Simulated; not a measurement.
# Li2O (Fm-3m): H_i (bond centre, by O), q = 0, part 3 of 3

Wanted: the geometry of H_i (bond centre, by O) at charge 0 in Li2O (Fm-3m), and the states that it brings. We take a cell of 81 host atoms with 1 H put in.

Plane-wave PAW DFT, PBEsol; relaxation and single points of a defect supercell.

So far. Step 3 (Levels and charges at this geometry): Under PBEsol at the first k-point of a 2×2×2 shifted mesh, the highest filled state is spin up, spread over 7 of 82 atoms, and the lowest empty one, 1.13 eV above it, is spin down, spread over 5 of 82 atoms.

## 4. A variation

Level of this step: plane-wave PAW DFT, PBEsol; relaxation of a defect supercell at fixed charge, one choice changed; PAW set soft_1.

The first relaxation is repeated from undisplaced atoms, with a change in its input.

q0_M1.try0/input.yaml

```yaml
crystal:
  lattice:
    - [0.0, 6.86718926, 6.86718926]
    - [6.86718926, 0.0, 6.86718926]
    - [6.86718926, 6.86718926, 0.0]
  atoms:
    - { symbol: Li, position: [0.25, 0.25, 0.25] }
    - { symbol: Li, position: [0.08333333, 0.08333333, 0.08333333] }
[... 28 atom lines left out ...]
    - { symbol: Li, position: [0.58333333, 0.25, 0.58333333] }
[... 2 atom lines left out ...]
    - { symbol: Li, position: [0.58333333, 0.25, 0.91666667] }
[... 5 atom lines left out ...]
    - { symbol: Li, position: [0.58333333, 0.58333333, 0.58333333] }
[... 3 atom lines left out ...]
    - { symbol: Li, position: [0.41666667, 0.41666667, 0.75] }
    - { symbol: O, position: [0.33333333, 0.33333333, 0.66666667] }
[... 12 atom lines left out ...]
    - { symbol: Li, position: [0.91666667, 0.25, 0.58333333] }
[... 3 atom lines left out ...]
    - { symbol: Li, position: [0.75, 0.08333333, 0.75] }
    - { symbol: O, position: [0.66666667, 0.0, 0.66666667] }
[... 4 atom lines left out ...]
    - { symbol: Li, position: [0.75, 0.41666667, 0.41666667] }
    - { symbol: O, position: [0.66666667, 0.33333333, 0.33333333] }
[... 2 atom lines left out ...]
    - { symbol: O, position: [0.66666667, 0.33333333, 0.66666667] }
[... 9 atom lines left out ...]
    - { symbol: H, position: [0.625, 0.291667, 0.625] }
  host:
    repeats: [3, 3, 3]
    atoms:
      - { symbol: Li, position: [0.75, 0.75, 0.75] }
      - { symbol: Li, position: [0.25, 0.25, 0.25] }
      - { symbol: O, position: [0.0, 0.0, 0.0] }
basis:
  ecutwfc: 420
  xc_grid: 2
hamiltonian:
  xc: pbesol
  pseudopotentials: { kind: paw, paw: { folder: soft_1 }, xc_functional: pbe }
kpoints:
  mp_grid: { grid: [1, 1, 1], shift: [0.25, 0.25, 0.25] }
magnetization:
  spin_polarized: true
  initial_magnetization: 1
  spin_locking: { lock_magnetization: hard }
scf:
  occupations: { method: fermi_dirac, width: 0.01 }
  max_iter: 80
output:
  forces: true
  charged_corrections:
    epsilon: 2.94
    static_epsilon: 7.44
    defect_position: [0.625, 0.291667, 0.625]
relax:
  f_tol: 0.02
  max_steps: 40
  escape_saddle: false
```

Launch:

```sh
$ dft run input.yaml --threads 4 --pin off --max-ram 7536MiB --backend cpu --events-out ev --progress --plain --runs-dir out
```

Numbers of over 12 decimals in the logs are rounded to 6 here.

What it wrote:

```text
[...]
Warning: the atoms were moved onto the symmetric positions of the space group found under crystal.symmetry.tolerance 1.0e-5 (fractional; [...]
[...]
Crystal: 82 atoms, lattice volume = 647.690 Å³
Basis set: ecut = 420 eV, 12627 PW (Γ), exchange–correlation on 144×144×144 points (8 copies of the dense FFT grid, shifted against one another)
Bands: 245, of which v1, the nominal top of the filled ones, is band 163 counted from 1 (162 counted from 0)
Symmetry: 6 space group operations
[...]
k-points: 1
[...]
Starting moments: Σ|m| = 1 μB on 82 of 82 sites
[...]
SCF iter   1: F=—  HF=-26194.272794 eV  |F-HF|=—  |Δ(HF+E_count)|=         —  Δρ=2.68e-2 (↑2.38e-2 ↓2.68e-2)  dr2=1.10e1  dr2_m=2.93e-2  M=1.000 μB ∫|m|=1.001 μB  β_m=0.30  ethr=3.10e-3  ⟨swp⟩=5.0  Hψ=1860  notcnv=0  defer=96
[...]
SCF iter   9: F=-26195.454755 eV  HF=-26195.454755 eV  |F-HF|=5.36e-7  |Δ(HF+E_count)|=   5.65e-7  Δρ=7.29e-6 (↑6.91e-6 ↓7.29e-6)  dr2=9.56e-7  dr2_m=2.69e-8  M=1.000 μB ∫|m|=1.093 μB  ethr=1.41e-9  ⟨swp⟩=3.0  Hψ=1040  notcnv=0
SCF 1 converged in 9 iterations: F = -26195.454755 eV  dr2 = 9.56e-7
[...]
relax step   1: F+E_penalty+E_count = -26195.45475485 eV  Δ(F+E_penalty+E_count) = +0.000e0 eV  max|allowed force component| = 6.741e0 eV/Å  Δτ_max = 0.0000 Å  (9 SCF iters, dr2 threshold 1.00e-5 eV, accepted)
[...]
relax step   2: F+E_penalty+E_count = -26197.03023729 eV  Δ(F+E_penalty+E_count) = -1.575e0 eV  max|allowed force component| = 4.063e0 eV/Å  Δτ_max = 0.1218 Å  (6 SCF iters, dr2 threshold 1.00e-4 eV, accepted)
[...]
relax step   5: F+E_penalty+E_count = -26198.98085332 eV  Δ(F+E_penalty+E_count) = -7.933e-4 eV  max|allowed force component| = 7.356e-1 eV/Å  Δτ_max = 0.1389 Å  (7 SCF iters, dr2 threshold 8.08e-6 eV, accepted)
[...]
relax step  10: F+E_penalty+E_count = -26199.04620806 eV  Δ(F+E_penalty+E_count) = -7.126e-5 eV  max|allowed force component| = 2.962e-3 eV/Å  Δτ_max = 0.0046 Å  (6 SCF iters, accepted)
NSCF: frozen V_eff on 1 k-points
[...]
SCF converged after 6 iterations
[...]
Magnetization: 1.0000 μB (163.0000 up, 162.0000 down)
Absolute magnetization: 1.0442 μB (∫|ρ↑−ρ↓|, with the PAW one-centre terms)
[...]
Per-site moments (μB) at R_I (Å): [(0.000308469, 0.815778), (0.00035366, 0.807656), (0.000456382, 0.806877), [... 79 left out ...]
Free energy (F): -26199.046208 eV
[...]
Internal energy: -26199.046208 eV  (E = F + TS)
E sigma→0 (E₀):  -26199.046208 eV
Fermi energy:    7.359882 (↑ 7.682973, ↓ 5.387190) eV
[...]
--- Forces (eV/Å), atoms counted from 1 ---
  atom   1  Li    -0.00050015    -0.00011543    -0.00050015
  atom   2  Li     0.00063011    -0.00060617     0.00063011
  [... 28 atoms left out ...]
  atom  31  Li     0.00052673     0.00052673     0.00052673
  [... 2 atoms left out ...]
  atom  34  Li     0.00101428     0.00101428    -0.00155410
  [... 5 atoms left out ...]
  atom  40  Li     0.00101428    -0.00155410     0.00101428
  [... 3 atoms left out ...]
  atom  44  Li    -0.00011452    -0.00112136    -0.00112136
  [... 13 atoms left out ...]
  atom  58  Li    -0.00155410     0.00101428     0.00101428
  [... 3 atoms left out ...]
  atom  62  Li    -0.00112136    -0.00011452    -0.00112136
  [... 5 atoms left out ...]
  atom  68  Li    -0.00112136    -0.00112136    -0.00011452
  atom  69  O      0.00112550     0.00112550    -0.00296231
  [... 2 atoms left out ...]
  atom  72  O     -0.00082890    -0.00082890    -0.00082890
[...]
atom  82  H      0.00053972     0.00053972     0.00053972
  max |Σ_I F_I| component: 2.66e-6 eV/Å
--- Band table (eV) ---
[...]
--- Relaxed structure (10 steps of the walk, 10 accepted, 0 SCFs on fresh bases) ---
  F+E_penalty+E_count = -26199.04620806 eV   max|allowed force component| = 2.962e-3 eV/Å
  atoms:
    - { symbol: Li, position: [0.249341, 0.249215, 0.249341] }
    - { symbol: Li, position: [0.084950, 0.080962, 0.084950] }
[...]
- { symbol: Li, position: [0.564178, 0.230844, 0.564178] }
[...]
- { symbol: Li, position: [0.585538, 0.252205, 0.922708] }
[...]
- { symbol: Li, position: [0.585538, 0.589375, 0.585538] }
[...]
- { symbol: Li, position: [0.407196, 0.417162, 0.750495] }
[...]
- { symbol: Li, position: [0.922708, 0.252205, 0.585538] }
    [... 3 atoms left out ...]
    - { symbol: Li, position: [0.750495, 0.073863, 0.750495] }
    [... 5 atoms left out ...]
    - { symbol: Li, position: [0.750495, 0.417162, 0.407196] }
    - { symbol: O, position: [0.665421, 0.332087, 0.325621] }
    [... 2 atoms left out ...]
    - { symbol: O, position: [0.685666, 0.352333, 0.685666] }
    [... 9 atoms left out ...]
    - { symbol: H, position: [0.640285, 0.306951, 0.640285] }
```

Elapsed: 53 s, on 4 threads of Intel Xeon 6975P-C (Granite Rapids), shared host; peak memory 2 GiB.

The change under test: symmetric start. Keys that steer the run, such as step limits, occupations and the start, can differ too, as the input shows.

Step by step:

```
step  energy less that of the first step (eV)  largest force component (eV/Å)
   1                                   0.0000                          6.7412
   2                                  -1.5755                          4.0632
   3                                  -3.0781                          1.2135
   4                                  -3.5253                          0.3302
   5                                  -3.5261                          0.7356
   6                                  -3.5904                          0.0285
   7                                  -3.5904                          0.0283
   8                                  -3.5913                          0.0254
   9                                  -3.5914                          0.0208
  10                                  -3.5915                          0.0030
```

The run keeps the 6 symmetry operations that it works with, so distortions that break them were not tested.

The atoms that moved most (Å):

```
atom      dx      dy      dz  length
Li31  -0.263  -0.263  -0.263   0.456
 O72   0.261   0.261   0.261   0.452
 H82   0.210   0.210   0.210   0.364
Li71   0.145   0.145   0.145   0.251
 O69  -0.062  -0.062  -0.017   0.089
 O45  -0.017  -0.062  -0.062   0.089
 O63  -0.062  -0.017  -0.062   0.089
Li44   0.007  -0.062  -0.062   0.087
```

With the change (symmetric start) the relaxation ends 0.922 eV above the first.

The relaxation ends 44 meV an atom lower, with a largest force component of 0.0030 eV/Å.

## 5. Results

| Item | Value |
| --- | --- |
| charge | 0 |
| total moment | 1.00 μB, locked in the input |
| energy gained in the first finished relaxation of this state as set up | 4.59 eV, from the start as set up |
| largest displacement from the places given at the start | 1.87 Å |
| neighbours of H82 | Li 1.98, Li 1.98, Li 1.98, Li 1.98, Li 1.98, Li 1.98, Li 1.98, Li 1.98 Å |
| highest filled state at the first k-point | spin up, spread over 7 of 82 atoms |
| lowest empty state at the first k-point | 1.13 eV above it, spin down, spread over 5 of 82 atoms |
| largest moment in an atom's sphere | 0.42 μB on H82 |
| largest contact hyperfine coupling | 951 MHz (1H, H82) |

At charge 0 the cell relaxes by 4.59 eV from its start (a figure that depends in part on that start) in its first finished relaxation; after the last one (PBEsol) atoms stand up to 1.87 Å from the places given at the start; at the first k-point the highest filled state is spread over 7 of 82 atoms and the lowest empty one lies 1.13 eV above it. place-levels (PBEsol) holds charge 0 at 1 μB, and puts (+1/0) at 3.15 eV (no change of the lowest state) and (0/−1) at 2.12 eV (no change of the lowest state) above the valence top, with a gap of 4.88 eV. The energy fell by 4.594 eV from the randomly displaced start; against the sites as typed, H82 ends farthest off, by 1.87 Å, once the mean shift is taken out. H82 ends 1.87 Å from where it was put, so the defect's name tells the start alone. With the change (symmetric start) the relaxation ends 0.922 eV above the first. What this leaves open: PBEsol makes the gap too small and tends to spread out bound carriers.

[Logs are printed without paths, hosts, clocks, repeated set-up lines and the standing remarks that a program may print on its own settings, such as how far it seeks lower states.]

[Hosts, paths, dates, database ids (printed as entryN), source tags and the programs' standing remarks are cut or masked in the printed files.]

[A defect's name tells the site on which it was built; relaxed atoms can leave that site.]

[For some hosts the program warned that the k-mesh of the response run may be too coarse for force constants and the static dielectric constant; such warnings are not shown here.]
